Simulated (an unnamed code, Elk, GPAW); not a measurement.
CdSe (P6_3mc):

```cif
data_structure
_symmetry_space_group_name_H-M 'P 1'
_symmetry_Int_Tables_number 1
_cell_length_a 4.3000
_cell_length_b 4.3000
_cell_length_c 7.0200
_cell_angle_alpha 90.000
_cell_angle_beta 90.000
_cell_angle_gamma 120.000
_cell_volume 112.41
loop_
_atom_site_label
_atom_site_type_symbol
_atom_site_fract_x
_atom_site_fract_y
_atom_site_fract_z
_atom_site_occupancy
Cd1 Cd 0.66667 0.33333 0.50000 1
Cd2 Cd 0.33333 0.66667 0.00000 1
Se1 Se 0.66667 0.33333 0.88500 1
Se2 Se 0.33333 0.66667 0.38500 1
```

How large are the leading components of χ(2) far below the gap, by density functional theory with PBE, without spin-orbit coupling?

By program:

```tsv
component	Elk, PBE, without local fields, mesh 9×9×5 (pm/V)	GPAW, PBE, without local fields, mesh 8×8×4 (pm/V)	unnamed code, PBE, with local fields (pm/V)
xxz	130.6	73.8	34.4
yyz	-	-	34.4
zxx	212.1	47.1	-
zzz	106.6	141.7	118.1
```

Sizes are given without sign; a dash marks a component that a run didn't give. The space group P6_3mc has no centre of inversion. Far below the gap xxz and zxx should agree (Kleinman symmetry); where they don't, the sum isn't converged. The columns differ in physics, since local fields as a rule lower χ(2), and sums over mesh points converge slowly, so differences of tens of per cent are common.

Measured cost of this study's runs, whether or not they are used above (CdSe, 4 atoms), on shared hosts:

| program | run | level | k-mesh | cutoff | hardware | wall time |
| --- | --- | --- | --- | --- | --- | --- |
| unnamed code | SCF and bands | PBE | 6×6×3 | 420 eV | 4 threads of Intel Xeon 6975P-C (Granite Rapids) | 2.9 s |
| unnamed code | dielectric response | PBE | 6×6×3 | 420 eV | 4 threads of Intel Xeon 6975P-C (Granite Rapids) | 23 min |

Each time is that of one step. Some steps read the files of earlier runs, which need not all be listed here.

[Logs are printed without paths, hosts, clocks, repeated set-up lines and the standing remarks that a program may print on its own settings, such as how far it seeks lower states.]
